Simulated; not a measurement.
# LaZn (Pm-3m): from the cell to its phonons

How does LaZn (Pm-3m) vibrate, and is this structure a minimum?

Method: DFT PBEsol, scalar-relativistic, plane waves, PAW; PAW set soft_1.

## 1. The structure

It takes space group Pm-3m (No. 221, cubic). Conventional cell: a = 3.750 Å, b = 3.750 Å, c = 3.750 Å, α = 90.00°, β = 90.00°, γ = 90.00°. Nearest to La lie 8 Zn at 3.25 Å. Nearest to Zn lie 8 La at 3.25 Å. Farther neighbours are not listed.

## 2. Relaxation

Harmonic phonons are second derivatives at a point where the forces vanish, and they are wanted at zero stress, so atoms and cell are relaxed first.

Contents of input.yaml:

```yaml
crystal:
  lattice:
    - [3.75, 0.0, 0.0]
    - [0.0, 3.75, 0.0]
    - [0.0, 0.0, 3.75]
  atoms:
    - { symbol: La, position: [0.5, 0.5, 0.5] }
    - { symbol: Zn, position: [0.0, 0.0, 0.0] }
kpoints:
  mp_grid: { grid: [12, 12, 12] }
hamiltonian:
  xc: pbesol
  pseudopotentials: { kind: paw, paw: { folder: soft_1 }, xc_functional: pbe }
scf:
  occupations: { method: gaussian, width: 0.1 }
output:
  forces: true
  stress: true
  eigenvalues: true
  write_density: true
  write_potential: true
  elf: true
  volumetric_format: npy
relax:
  adjacent_minimum: "off"
  f_tol: 0.005
  max_steps: 80
  cell: { stress_tol: 0.05 }
```

The run is started by

```
$ dft run input.yaml --threads 4 --pin off --max-ram 10240MiB --backend cpu --events-out ev --progress --plain --runs-dir out
```

Numbers of over 12 decimals in the logs are rounded to 6 here.

Output:

```text
Engine: dft, aarch64-unknown-linux-gnu
Pseudopotentials: kind: paw
Pseudopotential: La, paw, valence charge 11, recommended cutoff 420 eV (normal), soft_1/La.paw
Pseudopotential: Zn, paw, valence charge 12, recommended cutoff 420 eV (normal), soft_1/Zn.paw
Functional definition: PBEsol
  exchange = pbesol_x
  correlation = pbesol_c
Crystal: 2 atoms, lattice volume = 52.734 Å³
Basis set: ecut = 420 eV, 1021 PW (Γ), exchange–correlation on 54×54×54 points (8 copies of the dense FFT grid, shifted against one another)
Bands: 16, of which v1, the nominal top of the filled ones, is band 12 counted from 1 (11 counted from 0)
Symmetry: 48 space group operations
Space group: Pm-3m (ITA 221), of the structure as read, at distance tolerance 3.8e-5 Å
k-points: 84 of 1728
Non-local potential: La, projectors of the file, l = 0: 3, l = 1: 2, l = 2: 2, l = 3: 3
Non-local potential: Zn, projectors of the file, l = 0: 2, l = 1: 2, l = 2: 3, l = 3: 1
PAW form: soft (Blöchl's): semilocal exchange-correlation on the pseudo side does not see the compensation charge
PAW frozen core: La, regenerated for the run's functional, and the local potential with it (the file was generated under x = pbe(κ = 0.804, μ = 0.219515), c = pbe(β = 0.066725))
PAW frozen core: Zn, regenerated for the run's functional, and the local potential with it (the file was generated under x = pbe(κ = 0.804, μ = 0.219515), c = pbe(β = 0.066725))
PAW one-centre angular grid: La, 590 points (default); XC on 64 Gauss nodes
PAW one-centre angular grid: Zn, 590 points (default); XC on 64 Gauss nodes
Initial density: superposition of atomic densities (chi_scale 0.1, normalization cell, long waves kept (reshape's long-wave potential 0.00 eV rms))
Initial wavefunctions: pseudopotential atomic-orbital guess
Functional: x = pbesol(κ = 0.804, μ = 0.123457), c = pbesol(β = 0.046)
SCF iter   1: F=—  HF=-9444.167885 eV  |F-HF|=—  |Δ(HF+E_count)|=         —  Δρ=1.09e-1  dr2=5.59e0  ethr=3.10e-3  ⟨swp⟩=4.9  Hψ=6620  notcnv=0
preconditioner: auto → Kerker (q_TF=auto, 2.376 Å⁻¹)  [metal: Δε(μ)=0.031 eV  Ē_g=8.104 eV  σ=0.100 eV  W_gap=0.17  n_scr=18 (ndim 8)  ℏωp=23.4 eV  f_vac=0.000  D(μ)=2.09/eV (n_scr^D=18)]
SCF iter   2: F=—  HF=-9443.278067 eV  |F-HF|=—  |Δ(HF+E_count)|=   8.90e-1  Δρ=4.78e-2  dr2=4.27e-1  ethr=3.10e-3  ⟨swp⟩=3.1  Hψ=3873  notcnv=0  defer=8
SCF iter   3: F=—  HF=-9442.965507 eV  |F-HF|=—  |Δ(HF+E_count)|=   3.13e-1  Δρ=1.45e-2  dr2=1.95e-1  ethr=1.86e-3  ⟨swp⟩=2.0  Hψ=3016  notcnv=0  defer=5
SCF iter   4: F=—  HF=-9442.918131 eV  |F-HF|=—  |Δ(HF+E_count)|=   4.74e-2  Δρ=7.16e-3  dr2=2.06e-2  ethr=8.50e-4  ⟨swp⟩=2.5  Hψ=3074  notcnv=0  defer=8
SCF iter   5: F=—  HF=-9442.924234 eV  |F-HF|=—  |Δ(HF+E_count)|=   6.10e-3  Δρ=4.25e-3  dr2=5.31e-3  ethr=8.97e-5  ⟨swp⟩=2.0  Hψ=2348  notcnv=0  defer=8
SCF iter   6: F=—  HF=-9442.922827 eV  |F-HF|=—  |Δ(HF+E_count)|=   1.41e-3  Δρ=4.49e-4  dr2=7.12e-5  ethr=2.31e-5  ⟨swp⟩=2.0  Hψ=2520  notcnv=0  defer=4
SCF iter   7: F=—  HF=-9442.922797 eV  |F-HF|=—  |Δ(HF+E_count)|=   3.03e-5  Δρ=9.26e-5  dr2=3.11e-6  ethr=3.09e-7  ⟨swp⟩=2.0  Hψ=2228  notcnv=0  defer=4
SCF iter   8: F=—  HF=-9442.922797 eV  |F-HF|=—  |Δ(HF+E_count)|=   1.63e-8  Δρ=6.16e-5  dr2=1.45e-6  ethr=1.35e-8  ⟨swp⟩=1.3  Hψ=1401  notcnv=0  defer=4
SCF iter   9: F=-9442.922796 eV  HF=-9442.922796 eV  |F-HF|=7.62e-8  |Δ(HF+E_count)|=   3.60e-7  Δρ=1.52e-5  dr2=8.37e-8  ethr=4.35e-10  ⟨swp⟩=7.4  Hψ=9632  notcnv=0
SCF 1 converged in 9 iterations: F = -9442.922796 eV  dr2 = 8.37e-8
  greatest PAW one-centre occupation: 0.983 electrons in one spin orbital (limit 2), on the Zn atom at site 1 (counted from 0), in its partial waves of l = 2
relax step   1: F+E_penalty+E_count = -9442.92279621 eV  Δ(F+E_penalty+E_count) = +0.000e0 eV  max|allowed force component| = 2.921e-30 eV/Å  Δτ_max = 0.0000 Å  P = -2.386 GPa  Ω = 52.734 Å³  (9 SCF iters, dr2 threshold 1.00e-7 eV, accepted)
Crystal: 2 atoms, lattice volume = 49.859 Å³
Basis set: ecut = 420 eV, 949 PW (Γ), exchange–correlation on 54×54×54 points (8 copies of the dense FFT grid, shifted against one another)
Initial density: handed on by an earlier stage of this run
Initial wavefunctions: those handed on with the density
iter 1 solved again at ethr=6.75e-5 eV; its pass at ethr=3.10e-3 eV (dr2=1.55e-2 eV) is discarded
SCF iter   1: F=—  HF=-9442.947711 eV  |F-HF|=—  |Δ(HF+E_count)|=         —  Δρ=5.85e-3  dr2=1.58e-2  ethr=6.75e-5  ⟨swp⟩=1.0  Hψ=11004  notcnv=0
preconditioner: auto → none  [metal: Δε(μ)=0.037 eV  Ē_g=9.850 eV  σ=0.100 eV  W_gap=0.21  n_scr=6 (ndim 8)  ℏωp=24.1 eV  f_vac=0.000  D(μ)=1.41/eV (n_scr^D=6)]
SCF iter   2: F=—  HF=-9442.945397 eV  |F-HF|=—  |Δ(HF+E_count)|=   2.31e-3  Δρ=5.11e-3  dr2=7.05e-3  ethr=6.75e-5  ⟨swp⟩=2.0  Hψ=2066  notcnv=0
SCF iter   3: F=—  HF=-9442.942784 eV  |F-HF|=—  |Δ(HF+E_count)|=   2.61e-3  Δρ=5.60e-4  dr2=1.48e-4  ethr=3.07e-5  ⟨swp⟩=2.0  Hψ=2506  notcnv=0
SCF iter   4: F=—  HF=-9442.942730 eV  |F-HF|=—  |Δ(HF+E_count)|=   5.42e-5  Δρ=2.70e-4  dr2=1.24e-5  ethr=6.44e-7  ⟨swp⟩=2.0  Hψ=2308  notcnv=0  defer=1
SCF iter   5: F=—  HF=-9442.942741 eV  |F-HF|=—  |Δ(HF+E_count)|=   1.10e-5  Δρ=7.33e-5  dr2=1.60e-6  ethr=5.39e-8  ⟨swp⟩=2.0  Hψ=1859  notcnv=0  defer=1
SCF iter   6: F=-9442.942740 eV  HF=-9442.942740 eV  |F-HF|=1.02e-8  |Δ(HF+E_count)|=   3.71e-7  Δρ=9.59e-6  dr2=1.39e-8  ethr=8.70e-10  ⟨swp⟩=8.2  Hψ=10682  notcnv=0
SCF 2 converged in 6 iterations: F = -9442.942740 eV  dr2 = 1.39e-8
relax step   2: F+E_penalty+E_count = -9442.94274043 eV  Δ(F+E_penalty+E_count) = -1.994e-2 eV  max|allowed force component| = 5.325e-30 eV/Å  Δτ_max = 0.0000 Å  P = +0.355 GPa  Ω = 49.859 Å³  energy of the carried Pulay correction = +5.494e-4 eV  (6 SCF iters, dr2 threshold 2.00e-7 eV, accepted)
Crystal: 2 atoms, lattice volume = 50.214 Å³
iter 1 solved again at ethr=8.11e-7 eV; its pass at ethr=3.10e-3 eV (dr2=1.86e-4 eV) is discarded
SCF iter   1: F=—  HF=-9442.943121 eV  |F-HF|=—  |Δ(HF+E_count)|=         —  Δρ=7.53e-4  dr2=2.66e-4  ethr=8.11e-7  ⟨swp⟩=2.0  Hψ=10787  notcnv=0
preconditioner: auto → none  [metal: Δε(μ)=0.027 eV  Ē_g=9.950 eV  σ=0.100 eV  W_gap=0.15  n_scr=6 (ndim 8)  ℏωp=24.0 eV  f_vac=0.000  D(μ)=1.40/eV (n_scr^D=6)]
SCF iter   2: F=—  HF=-9442.943080 eV  |F-HF|=—  |Δ(HF+E_count)|=   4.09e-5  Δρ=6.57e-4  dr2=1.17e-4  ethr=8.11e-7  ⟨swp⟩=2.0  Hψ=1986  notcnv=0
SCF iter   3: F=—  HF=-9442.943033 eV  |F-HF|=—  |Δ(HF+E_count)|=   4.66e-5  Δρ=7.30e-5  dr2=2.72e-6  ethr=5.09e-7  ⟨swp⟩=2.0  Hψ=1966  notcnv=0
SCF iter   4: F=—  HF=-9442.943032 eV  |F-HF|=—  |Δ(HF+E_count)|=   7.47e-7  Δρ=3.59e-5  dr2=2.30e-7  ethr=1.18e-8  ⟨swp⟩=2.0  Hψ=2253  notcnv=0
SCF iter   5: F=-9442.943033 eV  HF=-9442.943033 eV  |F-HF|=3.60e-8  |Δ(HF+E_count)|=   1.87e-7  Δρ=9.84e-6  dr2=3.42e-8  ethr=8.70e-10  ⟨swp⟩=9.3  Hψ=10324  notcnv=0
SCF 3 converged in 5 iterations: F = -9442.943033 eV  dr2 = 3.42e-8
relax step   3: F+E_penalty+E_count = -9442.94303253 eV  Δ(F+E_penalty+E_count) = -2.921e-4 eV  max|allowed force component| = 2.560e-30 eV/Å  Δτ_max = 0.0000 Å  P = -0.027 GPa  Ω = 50.214 Å³  energy of the carried Pulay correction = +4.799e-4 eV  (5 SCF iters, dr2 threshold 2.00e-7 eV, accepted)
Basis set: ecut = 420 eV, 1021 PW (Γ), exchange–correlation on 50×50×50 points (8 copies of the dense FFT grid, shifted against one another)
Initial wavefunctions: pseudopotential atomic-orbital guess (no wavefunctions were taken with the density)
iter 1 solved again at ethr=7.97e-8 eV; its pass at ethr=3.10e-3 eV (dr2=1.83e-5 eV) is discarded
SCF iter   1: F=—  HF=-9442.942528 eV  |F-HF|=—  |Δ(HF+E_count)|=         —  Δρ=9.27e-5  dr2=1.60e-6  ethr=7.97e-8  ⟨swp⟩=3.1  Hψ=11043  notcnv=0
preconditioner: auto → none  [metal: Δε(μ)=0.026 eV  Ē_g=9.937 eV  σ=0.100 eV  W_gap=0.15  n_scr=6 (ndim 8)  ℏωp=24.0 eV  f_vac=0.000  D(μ)=1.40/eV (n_scr^D=6)]
SCF iter   2: F=—  HF=-9442.942536 eV  |F-HF|=—  |Δ(HF+E_count)|=   8.41e-6  Δρ=1.13e-4  dr2=2.85e-6  ethr=6.97e-9  ⟨swp⟩=2.0  Hψ=1887  notcnv=0
SCF iter   3: F=—  HF=-9442.942538 eV  |F-HF|=—  |Δ(HF+E_count)|=   1.70e-6  Δρ=1.18e-4  dr2=4.55e-6  ethr=6.97e-9  ⟨swp⟩=2.0  Hψ=1986  notcnv=0
SCF iter   4: F=—  HF=-9442.942536 eV  |F-HF|=—  |Δ(HF+E_count)|=   1.84e-6  Δρ=5.60e-6  dr2=8.07e-9  ethr=6.97e-9  ⟨swp⟩=2.0  Hψ=1985  notcnv=0
SCF iter   5: F=—  HF=-9442.942536 eV  |F-HF|=—  |Δ(HF+E_count)|=  3.82e-11  Δρ=1.39e-6  dr2=3.91e-10  ethr=3.51e-11  ⟨swp⟩=2.0  Hψ=2336  notcnv=0
SCF iter   6: F=—  HF=-9442.942536 eV  |F-HF|=—  |Δ(HF+E_count)|=  3.82e-11  Δρ=2.99e-7  dr2=2.46e-11  ethr=1.70e-12  ⟨swp⟩=2.0  Hψ=1973  notcnv=0
SCF iter   7: F=-9442.942536 eV  HF=-9442.942536 eV  |F-HF|=1.82e-12  |Δ(HF+E_count)|=  1.82e-12  Δρ=1.91e-8  dr2=1.28e-13  ethr=1.00e-12  ⟨swp⟩=5.8  Hψ=5702  notcnv=0
SCF 4 converged in 7 iterations: F = -9442.942536 eV  dr2 = 1.28e-13
relax step   4: F+E_penalty+E_count = -9442.94253601 eV  Δ(F+E_penalty+E_count) = +4.965e-4 eV  max|allowed force component| = 8.751e-31 eV/Å  Δτ_max = 0.0000 Å  P = -0.027 GPa  Ω = 50.214 Å³  stress off target by 2.68e-2 GPa  SCF on the basis re-selected at this cell (its energy is not comparable with the rows above)  (7 SCF iters)
basis re-selected at this cell: Δ(F+E_penalty+E_count) = +4.965e-4 eV, ΔP = +0.000 GPa vs the last step (what re-selecting the basis moved, of the pressure what is left beyond the Pulay correction that the steps carried, after the strain that the cell walked since its last selection, with what the two solves' SCF thresholds leave and, on support functions, any second-order correction that the steps lacked; it is no measure of the basis error at this ecutwfc). The dense FFT grid was sized anew with the basis: this SCF ran on 25×25×25 points, the steps before it on 27×27×27, so part of this shift can come from that change (see relax.cell in the input reference). [rest of the remark cut]
SCF converged after 7 iterations
Free energy (F): -9442.942536 eV
Harris-Foulkes:  -9442.942536 eV  (|F-HF|=1.82e-12)
Internal energy: -9442.935521 eV  (E = F + TS)
E sigma→0 (E₀):  -9442.939028 eV
Entropy (-TS):   -0.007015 eV (-3.508 meV/atom)
Fermi energy:    11.203469 eV
--- Per-component energies (eV) ---
  E_band       = 14.161932
  E_kinetic    = 334.490684
  E_local      = -2255.057628  (includes V_loc(G=0)·N_el)
  E_nonlocal   = 905.608051
  E_hartree    = 857.411351
  E_xc         = -220.070726
  E_vxc        = -196.622714  (∫ρ·V_xc dr)
  E_paw        = -7185.774175  (= ΣΔE_a)
  E_vpaw       = -489.078890  (= ΣTr[D̂ρ^β])
  E_aug_tail   = -0.000257  (compensation charges beyond the density's cutoff)
  E_ewald      = -1880.509213
  E_core_change = 0.966392  (= ΣΔE_core)
  E_smearing   = -0.007015  (= −TS)
  E_closure    = 0.000000  (closes the sum)
  Σ components = -9442.942536   (vs F -9442.942536, Δ=0.00e0)
--- Forces (eV/Å), atoms counted from 1 ---
  atom   1  La    -0.00000000     0.00000000     0.00000000
  atom   2  Zn     0.00000000    -0.00000000    -0.00000000
  max |Σ_I F_I| component: 1.67e-30 eV/Å
--- Stress (GPa, compression-positive) ---
       -0.026819      -0.000000       0.000000
       -0.000000      -0.026819      -0.000000
        0.000000      -0.000000      -0.026819
  P = ⅓ Tr σ = -0.0268 GPa (-0.268 kbar)
--- Band table (eV; the first three rows and the last of 84) ---
  k-point 0: bands = [... 8 lower, 4.2884, 5.0336, 10.7542, 10.7542, 13.0031, 13.0031, 13.0031, 13.1521]
  k-point 1: bands = [... 8 lower, 4.2893, 5.1557, 10.7810, 10.8265, 12.9324, 12.9918, 12.9918, 13.1377]
  k-point 2: bands = [... 8 lower, 4.2916, 5.4995, 10.8578, 10.9327, 12.7630, 12.9463, 12.9463, 13.0947]
  k-point 83: bands = [... 8 lower, 4.4175, 8.9612, 8.9612, 8.9612, 9.6094, 13.1902, 13.1902, 13.1902]
--- Relaxed structure (3 steps of the walk, 3 accepted, 1 SCFs on fresh bases) ---
  F+E_penalty+E_count = -9442.94253601 eV   max|allowed force component| = 8.751e-31 eV/Å   (the final SCF, on the basis selected at the relaxed cell)
  cell:  # Å, volume = 50.2137 Å³
    - [3.689273, 0, 0]
    - [0, 3.689273, 0]
    - [0, 0, 3.689273]
  atoms:
    - { symbol: La, position: [0.5, 0.5, 0.5] }
    - { symbol: Zn, position: [0, 0, 0] }
```

Elapsed: 7.2 s, on 4 threads of Arm Neoverse V1, shared host; peak memory 0.43 GiB.

Relaxation path:

```tsv
step	energy less that of the first step (eV)	largest force component (eV/Å)	pressure (GPa)	volume (Å³)
1	0.0000	0.0000	-2.39	52.73
2	-0.0199	0.0000	0.36	49.86
3	-0.0202	0.0000	-0.03	50.21
4*	-0.0197	0.0000	-0.03	50.21
```

Relaxation steps marked * repeat the geometry before them on a plane-wave basis chosen anew for their cell, so energy and pressure can jump there.

Forces are held to the 48 operations that the run works with; a distortion that breaks them can't arise in this run.

```tsv
conventional cell, symmetrised	before	after	change
a (Å)	3.750	3.689	-1.6 %
b (Å)	3.750	3.689	-1.6 %
c (Å)	3.750	3.689	-1.6 %
volume (Å³/atom)	26.37	25.11	-4.8 %
```

Final coordinates:

```xyz
2
Lattice="3.6893 0.0000 0.0000 0.0000 3.6893 0.0000 0.0000 0.0000 3.6893" Properties=species:S:1:pos:R:3 pbc="T T T"
La    1.8446    1.8446    1.8446
Zn    0.0000    0.0000    0.0000
```

This step gave:

* pressure: -0.02682 GPa
* volume per atom: 25.11 Å³
* gap on the k-mesh: 0 eV

Valence density in the ac plane at fractional y = 0.000, with atoms of Zn within 0.2 Å of it. It is the smooth field of the valence electrons, not physical close to the nuclei.

Ten steps, logarithmic in the rise over the least value, from '0' (0 e/Å³) to '9' (38 e/Å³), each cell a mean:
```
87410000000247
54210000000134
22100000000012
10000000000000
00000000000000
00000000000000
00000000000000
00000000000000
00000000000000
00000000000000
11100000000011
43210000000124
86310000000247
98410000001258
```
Columns run along a (3.7 Å), rows up along c (3.7 Å). Atoms in or near the plane, at fractional coordinates: Zn at (0.00, 0.00).

ELF in the ac plane at fractional y = 0.000, with atoms of Zn within 0.2 Å of it. It is the smooth field of the valence electrons, not physical close to the nuclei.

Values, 14 rows by 14 columns, each cell a mean:
```
0.00 0.01 0.07 0.19 0.26 0.39 0.46 0.48 0.45 0.35 0.24 0.16 0.05 0.01
0.03 0.06 0.14 0.22 0.29 0.39 0.42 0.43 0.42 0.37 0.27 0.20 0.12 0.05
0.14 0.17 0.21 0.27 0.34 0.37 0.35 0.34 0.35 0.37 0.32 0.24 0.20 0.16
0.23 0.25 0.28 0.34 0.34 0.28 0.23 0.22 0.24 0.30 0.34 0.32 0.27 0.24
0.34 0.35 0.37 0.35 0.28 0.20 0.16 0.15 0.17 0.22 0.30 0.37 0.37 0.35
0.45 0.44 0.41 0.32 0.23 0.15 0.11 0.10 0.12 0.17 0.24 0.35 0.42 0.45
0.49 0.47 0.41 0.30 0.20 0.13 0.09 0.09 0.10 0.15 0.22 0.34 0.43 0.48
0.47 0.46 0.41 0.31 0.22 0.14 0.10 0.09 0.11 0.16 0.23 0.35 0.42 0.46
0.38 0.39 0.39 0.34 0.26 0.19 0.14 0.13 0.15 0.20 0.28 0.37 0.39 0.39
0.25 0.26 0.30 0.35 0.33 0.26 0.22 0.20 0.23 0.28 0.34 0.34 0.29 0.26
0.18 0.20 0.23 0.29 0.35 0.34 0.31 0.30 0.32 0.35 0.34 0.27 0.22 0.19
0.05 0.09 0.16 0.23 0.30 0.39 0.41 0.41 0.41 0.37 0.28 0.21 0.14 0.07
0.00 0.01 0.09 0.20 0.26 0.39 0.46 0.47 0.44 0.35 0.25 0.17 0.06 0.01
0.00 0.00 0.05 0.18 0.25 0.38 0.47 0.49 0.45 0.34 0.23 0.14 0.03 0.00
```
Columns run along a (3.7 Å), rows up along c (3.7 Å). Atoms in or near the plane, at fractional coordinates: Zn at (0.00, 0.00).

Electrostatic potential energy in the ac plane at fractional y = 0.000, with atoms of Zn within 0.2 Å of it. With pseudopotentials it is smooth inside the atoms' cores, unlike the true potential.

Ten even steps from '_' (-54 eV) to '@' (15 eV), each cell a mean:
```
____--##@@@@@@@@@@@@%%++::__
..::++%%@@@@@@@@@@@@@@##==::
++**##@@@@@@@@@@@@@@@@%%##++
%%@@@@@@@@@@@@@@@@@@@@@@@@%%
@@@@@@@@@@@@@@@@@@@@@@@@@@@@
@@@@@@@@@@@@@@@@@@@@@@@@@@@@
@@@@@@@@@@@@@@@@@@@@@@@@@@@@
@@@@@@@@@@@@@@@@@@@@@@@@@@@@
@@@@@@@@@@@@@@@@@@@@@@@@@@@@
@@@@@@@@@@@@@@@@@@@@@@@@@@@@
**##%%@@@@@@@@@@@@@@@@@@%%##
::--++%%@@@@@@@@@@@@@@##++--
____--##@@@@@@@@@@@@@@**::__
____::**@@@@@@@@@@@@%%++..__
```
Columns run along a (3.7 Å; values clipped at the 3rd and 97th percentile), rows up along c (3.7 Å). Atoms in or near the plane, at fractional coordinates: Zn at (0.00, 0.00).

In this step the volume went from 26.37 to 25.11 Å³/atom.

## 3. Tight relaxation

Phonons need a cell at rest on their own settings, so the relaxation is repeated with tight tolerances on forces and stress, using the mesh and the filling of the phonon run that follows.

input.yaml, the sections that differ from step 2:

```yaml
crystal:
  lattice:
    - [3.6892734302, 0.0, 0.0]
    - [0.0, 3.6892734302, 0.0]
    - [0.0, 0.0, 3.6892734302]
  atoms:
    - { symbol: La, position: [0.5, 0.5, 0.5] }
    - { symbol: Zn, position: [0.0, 0.0, 0.0] }
scf:
  occupations: { method: methfessel_paxton, width: 0.2 }
output:
  forces: true
  stress: true
  eigenvalues: true
relax:
  adjacent_minimum: "off"
  f_tol: 0.001
  max_steps: 60
  cell: { stress_tol: 0.01 }
# kpoints, hamiltonian: as in step 2
```

Output:

```text
[...]
Crystal: 2 atoms, lattice volume = 50.214 Å³
Basis set: ecut = 420 eV, 1021 PW (Γ), exchange–correlation on 50×50×50 points (8 copies of the dense FFT grid, shifted against one another)
Bands: 16, of which v1, the nominal top of the filled ones, is band 12 counted from 1 (11 counted from 0)
Symmetry: 48 space group operations
[...]
k-points: 84 of 1728
[...]
k-point 83: bands = [... 8 lower, 4.4278, 8.9708, 8.9708, 8.9708, 9.6211, 13.2033, 13.2033, 13.2033]
--- Relaxed structure (2 steps of the walk, 2 accepted, 1 SCFs on fresh bases) ---
[...]
cell:  # Å, volume = 50.1655 Å³
    - [3.688092, 0.0, 0]
    - [0, 3.688092, 0.0]
    - [0, 0.0, 3.688092]
  atoms:
    - { symbol: La, position: [0.500000, 0.500000, 0.500000] }
    - { symbol: Zn, position: [0, 0, 0.0] }
[key lines of the parts left out:]
SCF converged after 6 iterations
Free energy (F): -9442.936809 eV
Fermi energy:    11.215859 eV
P = ⅓ Tr σ = 0.0090 GPa (0.090 kbar)
```

It took 5 s on 4 threads; peak memory 0.41 GiB.

Little changed from the start: no atom moved by 0.005 Å and no cell edge by 0.1 %.

This step gave:

```yaml
pressure: 0.008953 GPa
volume_per_atom: 25.08 Å³
```

The forces vanish by symmetry and the pressure is 0.009 GPa, within the tolerances set. The cell now holds 25.08 Å³/atom.

[end of part 1 of 2]

[Logs are printed without paths, hosts, clocks, repeated set-up lines and the standing remarks that a program may print on its own settings, such as how far it seeks lower states.]

[Hosts, paths, dates, database ids (printed as entryN), source tags and the programs' standing remarks are cut or masked in the printed files.]
